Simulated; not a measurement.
# SnS2 (model structure): converging an optical spectrum

Which mesh, basis and number of bands does the spectrum of SnS2 (model structure) need?

Method: DFT, PBE, plane-wave PAW, default files, scalar-relativistic, independent-particle optical response without local fields.

Report form: the programs' logs are mostly left out.

In doubt: the program warns that the response may not be converged on this k-mesh (in some of the runs), which bears on dielectric and field responses.

## 1. The starting structure

The cell holds 3 atoms: 1 Sn and 2 S. Cell: a = 3.668 Å, b = 3.668 Å, c = 29.711 Å, α = 90.0°, β = 90.0°, γ = 90.0°. All Ge replaced by Sn in a single layer of GeS2. Vacuum lies along c. The height across the vacuum is the one that the program set for its solve, not the one typed.

## 2. Relaxation

The structure was built or cut out here, so it is relaxed before any spectrum is computed.

input.yaml reads:

```yaml
crystal:
  lattice:
    - [3.66805766, 0.0, 0.0]
    - [0.0, 3.66805766, 0.0]
    - [0.0, 0.0, 18.80997154]
  atoms:
    - { symbol: Sn, position: [0.0, 0.5, 0.5] }
    - { symbol: S, position: [0.0, 0.0, 0.57856416] }
    - { symbol: S, position: [0.5, 0.5, 0.42143584] }
  periodic: [true, true, false]
kpoints:
  mp_grid: { grid: [6, 6, 1] }
scf:
  occupations: { method: fermi_dirac, width: 0.05 }
hamiltonian:
  xc: pbe
  pseudopotentials: { kind: paw }
output:
  forces: true
  stress: true
relax:
  f_tol: 0.02
  max_steps: 50
  cell: {}
```

Launch:

```bash
$ dft run input.yaml --threads 4 --pin off --max-ram 8192MiB --backend cpu --events-out ev --progress --plain --runs-dir out
```

It took 6.7 s on 4 threads of Intel Xeon Platinum 8559C (Emerald Rapids), shared host; peak memory 0.66 GiB; 24 s of CPU time.

The relaxation ends with a largest force component of 0.0038 eV/Å.

## 3. Ground state and bands

The self-consistent density comes first; it also tells whether there is a gap, which decides the occupations and the need for a Drude term.

input.yaml reads:

```yaml
crystal:
  lattice:
    - [3.7841893878, 0.0, 0.0]
    - [0.0, 3.7841893878, 0.0]
    - [0.0, 0.0, 18.08]
  atoms:
    - { symbol: Sn, position: [0.0, 0.5, 0.5] }
    - { symbol: S, position: [0.0, 0.0, 0.5850997522] }
    - { symbol: S, position: [0.5, 0.5, 0.4149002478] }
kpoints:
  mp_grid: { grid: [6, 6, 1] }
  band_path:
    path: [[0.5, 0.5, 0.0], [0.0, 0.0, 0.0], [0.0, 0.5, 0.0], [0.5, 0.5, 0.0]]
    npoints: 16
scf:
  occupations: { method: fermi_dirac, width: 0.05 }
  n_extra_bands: 7
hamiltonian:
  xc: pbe
  pseudopotentials: { kind: paw }
output:
  forces: true
  stress: true
  populations: true
  write_bands: true
```

Run time: 2.6 s. Hardware: 4 threads; peak memory 0.57 GiB; 9.6 s of CPU time.

There is a gap, 1.43 eV on the path, so no carriers' term is needed.

## 4. Spectrum

With the density converged, the vertical transitions are summed over the zone.

input.yaml, the sections that differ from step 3:

```yaml
kpoints:
  mp_grid: { grid: [6, 6, 1] }
scf:
  occupations: { method: fixed }
output:
  optics:
    e_range: [0, 15]
    de: 0.05
    sigma: 0.15
    nscf_kmesh: { grid: [14, 14, 1] }
    bands: { spectra_wanted_up_to: 15 }
# crystal, hamiltonian: as in step 3
```

It took 21 s on 4 threads; peak memory 1.1 GiB.

The absorbance of the free sheet, E ∥ x or y has structure finer than the step of the table below, so its rows give means over 0.5 eV, whole bins alone (the curve runs from 0 to 15 eV). Peaks (eV: height): 4.05: 14.9, 4.90: 16.1, 5.55: 12.2, 6.60: 13.1, 8.00: 13.8, 9.20: 11.3, 10.90: 10.1.

The absorbance of the free sheet, E ∥ x or y by photon energy; means over each step:

```csv
photon energy (eV),"absorbance of the free sheet, E ∥ x or y (%)"
1.0,0
1.5,0.141
2.0,1.20
2.5,0.432
3.0,0.665
3.5,1.63
4.0,11.9
4.5,7.92
5.0,13.2
5.5,11.1
6.0,6.19
6.5,11.0
7.0,10.2
7.5,11.2
8.0,12.9
8.5,8.98
9.0,9.39
9.5,7.95
10.0,5.99
10.5,6.80
11.0,9.22
11.5,6.09
12.0,3.88
12.5,2.97
13.0,2.95
13.5,3.05
14.0,3.02
14.5,2.69
```

## 5. K-mesh of the sum at mesh points

A plain sum over mesh points converges slowly, because sharp features of the joint density of states are sampled at few places.

input.yaml, as its differences from that of step 4:

```diff
@@ -21,3 +21,4 @@
     sigma: 0.15
-    nscf_kmesh: { grid: [14, 14, 1] }
+    nscf_kmesh: { grid: [6, 6, 1] }
+    kdotp_interpolation: "off"
     bands: { spectra_wanted_up_to: 15 }
```

The other runs of the series differ from it in this setting alone.

```csv
k-mesh of the sum at mesh points,static polarisability along x (Å),against the last (%),curve against the last (%),time,memory (GiB)
6×6×1,2.678,+6.48,26.9,5.2 s,0.69
8×8×1,2.562,+1.89,20.7,6.6 s,0.72
10×10×1,2.528,+0.54,17.2,8.2 s,0.75
14×14×1,2.516,+0.04,9.3,15 s,0.84
19×19×1,2.515,+0.00,5.9,21 s,1.1
26×26×1,2.515,+0.00,0.0,32 s,1.6
```

The curve's departure is the area between Im ε of a run and of the last, over the area under the last, as far as both reach. Times are for 4 threads of Intel Xeon Platinum 8559C (Emerald Rapids), shared host.

The absorbance of the free sheet has structure finer than the step of the table below, so its rows give means over 0.5 eV, whole bins alone (the curve runs from 0 to 15 eV). Peaks (eV: height): 6×6×1 3.95: 20.2, 4.90: 15.5, 5.55: 13.6, 6.65: 16.4, 7.90: 14.3, 9.15: 11.7, 9.70: 11.5; 14×14×1 4.05: 13.9, 4.40: 12.0, 4.90: 14.7, 6.50: 12.8, 8.05: 13.9, 9.20: 11.7, 10.85: 10.6; 26×26×1 4.10: 15.0, 4.90: 17.0, 5.60: 11.8, 6.60: 13.0, 8.00: 14.1, 9.15: 11.2, 10.90: 10.2.

The runs together. Absorbance of the free sheet against photon energy; means over each step:

```csv
photon energy (eV),6×6×1 (%),14×14×1 (%),26×26×1 (%)
1.0,0,0,0
1.5,0.441,0.159,0.141
2.0,1.41,1.17,1.20
2.5,0.144,0.429,0.438
3.0,0.937,0.681,0.662
3.5,2.60,1.85,1.63
4.0,15.1,11.0,12.0
4.5,4.00,9.03,7.77
5.0,11.9,12.9,13.2
5.5,12.6,11.1,11.2
6.0,5.11,6.00,6.16
6.5,11.4,11.1,11.1
7.0,10.9,10.2,10.2
7.5,10.3,11.3,11.1
8.0,12.6,12.6,12.9
8.5,8.37,9.24,9.03
9.0,9.31,9.15,9.31
9.5,9.10,8.07,7.98
10.0,7.25,5.91,6.03
10.5,6.30,6.75,6.75
11.0,7.65,9.27,9.21
11.5,6.25,6.09,6.10
12.0,4.24,3.85,3.88
12.5,2.87,3.07,2.97
13.0,3.03,2.90,2.94
13.5,3.19,3.05,3.05
14.0,3.04,3.05,3.02
14.5,2.89,2.69,2.70
```

From 10×10×1 on, the result stays within 1 % of the last run, at 25 % of its time. The curve still moves by 6 % between the last two runs.

## 6. K-mesh with k·p interpolation

Interpolation inside the mesh's cells should converge on much coarser meshes.

input.yaml, as its differences from that of step 5:

```diff
@@ -22,3 +22,2 @@
     nscf_kmesh: { grid: [6, 6, 1] }
-    kdotp_interpolation: "off"
     bands: { spectra_wanted_up_to: 15 }
```

The other runs of the series differ from it in this setting alone.

```csv
k-mesh with k·p interpolation,static polarisability along x (Å),against the last (%),main peak (eV),curve against the last (%),time,memory (GiB)
6×6×1,2.514,-0.02,4.91,0.1,8.5 s,0.87
8×8×1,2.514,-0.01,4.91,0.1,12 s,0.93
10×10×1,2.514,-0.01,4.91,0.1,14 s,0.97
14×14×1,2.515,-0.00,4.91,0.1,21 s,1.1
20×20×1,2.515,+0.00,4.91,0.0,31 s,1.4
```

Times are for 4 threads of Intel Xeon Platinum 8559C (Emerald Rapids), shared host.

The absorbance of the free sheet has structure finer than the step of the table below, so its rows give means over 0.5 eV, whole bins alone (the curve runs from 0 to 15 eV). Peaks (eV: height): 6×6×1 4.05: 14.9, 4.90: 16.1, 5.55: 12.2, 6.60: 13.1, 8.00: 13.8, 9.20: 11.3, 10.90: 10.1; 10×10×1 4.05: 14.9, 4.90: 16.1, 5.55: 12.2, 6.60: 13.1, 8.00: 13.8, 9.20: 11.3, 10.90: 10.1; 20×20×1 4.05: 14.9, 4.90: 16.1, 5.55: 12.2, 6.60: 13.1, 8.00: 13.8, 9.20: 11.3, 10.90: 10.1.

The runs together. The absorbance of the free sheet by photon energy; means over each step:

```csv
photon energy (eV),6×6×1 (%),10×10×1 (%),20×20×1 (%)
1.0,0,0,0
1.5,0.140,0.141,0.140
2.0,1.20,1.20,1.20
2.5,0.433,0.432,0.434
3.0,0.665,0.665,0.666
3.5,1.63,1.64,1.63
4.0,11.9,11.9,11.9
4.5,7.92,7.92,7.93
5.0,13.2,13.2,13.2
5.5,11.1,11.1,11.1
6.0,6.20,6.19,6.20
6.5,11.0,11.0,11.0
7.0,10.2,10.2,10.2
7.5,11.2,11.2,11.2
8.0,12.9,12.9,12.9
8.5,8.98,8.99,8.99
9.0,9.39,9.38,9.39
9.5,7.95,7.95,7.94
10.0,5.99,5.99,5.99
10.5,6.80,6.80,6.80
11.0,9.21,9.22,9.22
11.5,6.08,6.09,6.09
12.0,3.88,3.88,3.88
12.5,2.97,2.97,2.97
13.0,2.95,2.95,2.95
13.5,3.05,3.05,3.05
14.0,3.02,3.02,3.02
14.5,2.69,2.69,2.69
```

Even the cheapest run, 6×6×1, lies within 1 % of the last. The whole curve is within 5 % from 6×6×1 on.

## 7. Number of bands

Each empty band adds transitions at higher energy and a little to the static response.

input.yaml, as its differences from that of step 6:

```diff
@@ -21,3 +21,3 @@
     sigma: 0.15
-    nscf_kmesh: { grid: [6, 6, 1] }
-    bands: { spectra_wanted_up_to: 15 }
+    nscf_kmesh: { grid: [14, 14, 1] }
+    bands: { spectra_wanted_up_to: 6 }
```

The other runs of the series differ from it in this setting alone.

```csv
number of bands,polarisability from the summed bands alone (angstrom),against the last (%),main peak (eV),time,memory (GiB)
24 bands,2.348,-6.50,4.91,13 s,0.8
39 bands,2.465,-1.85,4.91,15 s,0.89
62 bands,2.484,-1.08,4.91,21 s,1.1
124 bands,2.502,-0.37,4.91,38 s,1.5
221 bands,2.511,+0.00,4.91,80 s,2.3
```

Times are for 4 threads of Intel Xeon Platinum 8559C (Emerald Rapids), shared host.

The absorbance of the free sheet, 24 bands = 62 bands = 221 bands has structure finer than the step of the table below, so its rows give means over 0.25 eV, whole bins alone (the curve runs from 0 to 6.8 eV). Peaks (eV: height): 4.050: 14.9, 4.900: 16.1, 5.550: 12.2, 6.600: 13.1.

The runs together. Absorbance of the free sheet, 24 bands = 62 bands = 221 bands against photon energy; means over each step:

photon energy (eV), absorbance of the free sheet, 24 bands = 62 bands = 221 bands (%) and a bar:
```
     1.25        0.0 
     1.50        0.1 
     1.75        0.7 ##
     2.00        1.4 ###
     2.25        0.8 ##
     2.50        0.4 #
     2.75        0.3 #
     3.00        0.6 #
     3.25        1.0 ##
     3.50        1.2 ###
     3.75        5.5 ############
     4.00       13.6 #############################
     4.25       10.8 #######################
     4.50        6.7 ##############
     4.75       11.8 #########################
     5.00       14.2 ##############################
     5.25       10.2 ######################
     5.50       11.7 #########################
     5.75        9.4 ####################
     6.00        5.4 ###########
     6.25        7.1 ###############
     6.50       11.9 #########################
```

From 124 bands on, the result stays within 1 % of the last run, at 47 % of its time. With the program's estimate for the higher bands added, the runs give 2.514 to 2.515, so the estimate removes most of this error.

## 8. Basis size

The basis has to describe filled and empty states alike.

input.yaml, as its differences from that of step 7:

```diff
@@ -16,2 +16,4 @@
   pseudopotentials: { kind: paw }
+basis:
+  ecutwfc: 230.0
 output:
@@ -22,2 +24,2 @@
     nscf_kmesh: { grid: [14, 14, 1] }
-    bands: { spectra_wanted_up_to: 6 }
+    bands: { spectra_wanted_up_to: 15 }
```

The other runs of the series differ from it in this setting alone.

```csv
basis size,static polarisability along x (Å),against the last (%),main peak (eV),curve against the last (%),time,memory (GiB)
230 eV,2.51,-0.18,4.89,3.4,9.3 s,0.81
290 eV,2.51,-0.18,4.91,0.7,13 s,0.88
360 eV,2.514,-0.03,4.91,0.2,17 s,0.99
420 eV,2.515,-0.00,4.91,0.2,21 s,1.1
520 eV,2.515,-0.00,4.91,0.0,26 s,1.3
670 eV,2.515,+0.00,4.91,0.0,39 s,1.5
```

Times are for 4 threads of Intel Xeon Platinum 8559C (Emerald Rapids), shared host.

Even the cheapest run, 230 eV, lies within 1 % of the last. The whole curve is within 5 % from 230 eV on.

## 9. K-mesh of the static perturbation run

This series holds local fields and the functional's kernel, unlike the sums above. Perturbation theory needs no empty bands, but the field response converges with the mesh more slowly than the energy.

input.yaml reads:

```yaml
crystal:
  lattice:
    - [3.7841893878, 0.0, 0.0]
    - [0.0, 3.7841893878, 0.0]
    - [0.0, 0.0, 18.08]
  atoms:
    - { symbol: Sn, position: [0.0, 0.5, 0.5] }
    - { symbol: S, position: [0.0, 0.0, 0.5850997522] }
    - { symbol: S, position: [0.5, 0.5, 0.4149002478] }
  periodic: [true, true, false]
kpoints:
  mp_grid: { grid: [4, 4, 1] }
scf:
  occupations: { method: fixed }
hamiltonian:
  xc: pbe
  pseudopotentials: { kind: paw }
dielectric:
  field_mesh: kpoints
```

The other runs of the series differ from it in this setting alone.

```csv
k-mesh of the static perturbation run,static polarisability along x (Å),against the last (%),time,memory (GiB)
4×4×1,2.068,-7.61,11 s,0.89
5×5×1,2.144,-4.23,15 s,0.93
7×7×1,2.212,-1.22,27 s,1.2
10×10×1,2.239,+0.00,50 s,1.8
```

Times are for 4 threads of Intel Xeon Platinum 8559C (Emerald Rapids), shared host.

The last two runs still differ by 1.2 %, so the k-mesh of the static perturbation run isn't converged to 1 % within this series.

## 10. Summary of results

| Property | Result |
| --- | --- |
| k-mesh of the sum at mesh points | 10×10×1 (2.528 Å, 8.2 s) |
| k-mesh with k·p interpolation | 6×6×1 (2.514 Å, 8.5 s) |
| number of bands | 124 bands (2.502 angstrom, 38 s) |
| basis size | 230 eV (2.510 Å, 9.3 s) |
| k-mesh of the static perturbation run | not converged (2.239 Å, 50 s) |

Settings that hold the static response within 1 %: number of bands (summed bands alone): 124 bands; k-mesh of the sum at mesh points: 10×10×1; basis size: 230 eV; k-mesh with k·p interpolation: 6×6×1. Not converged here: k-mesh of the static perturbation run. The static response is most sensitive to the k-mesh of the static perturbation run, where the cheapest run is off by 7.6 %. For the whole curve within 5 %: k-mesh with k·p interpolation: 6×6×1; basis size: 230 eV. Converging each setting alone doesn't prove that they hold together. Convergence concerns the numerics only. In the base spectrum excitons and phonon-assisted transitions are missing, and so are local fields; PBE gaps are as a rule too small, which pulls the onset down and the polarisability up. In the base run ε includes the program's bounded estimate of what the bands above those summed add. Spin-orbit coupling is left out although heavy atoms are present. In the base run the cell is 18.1 Å high, and the in-plane polarisability is (ε − 1) times that height over 4π; a run in another cell uses its own height.

[Logs are printed without paths, hosts, clocks, repeated set-up lines and the standing remarks that a program may print on its own settings, such as how far it seeks lower states.]

[Hosts, paths, dates, database ids (printed as entryN), source tags and the programs' standing remarks are cut or masked in the printed files.]
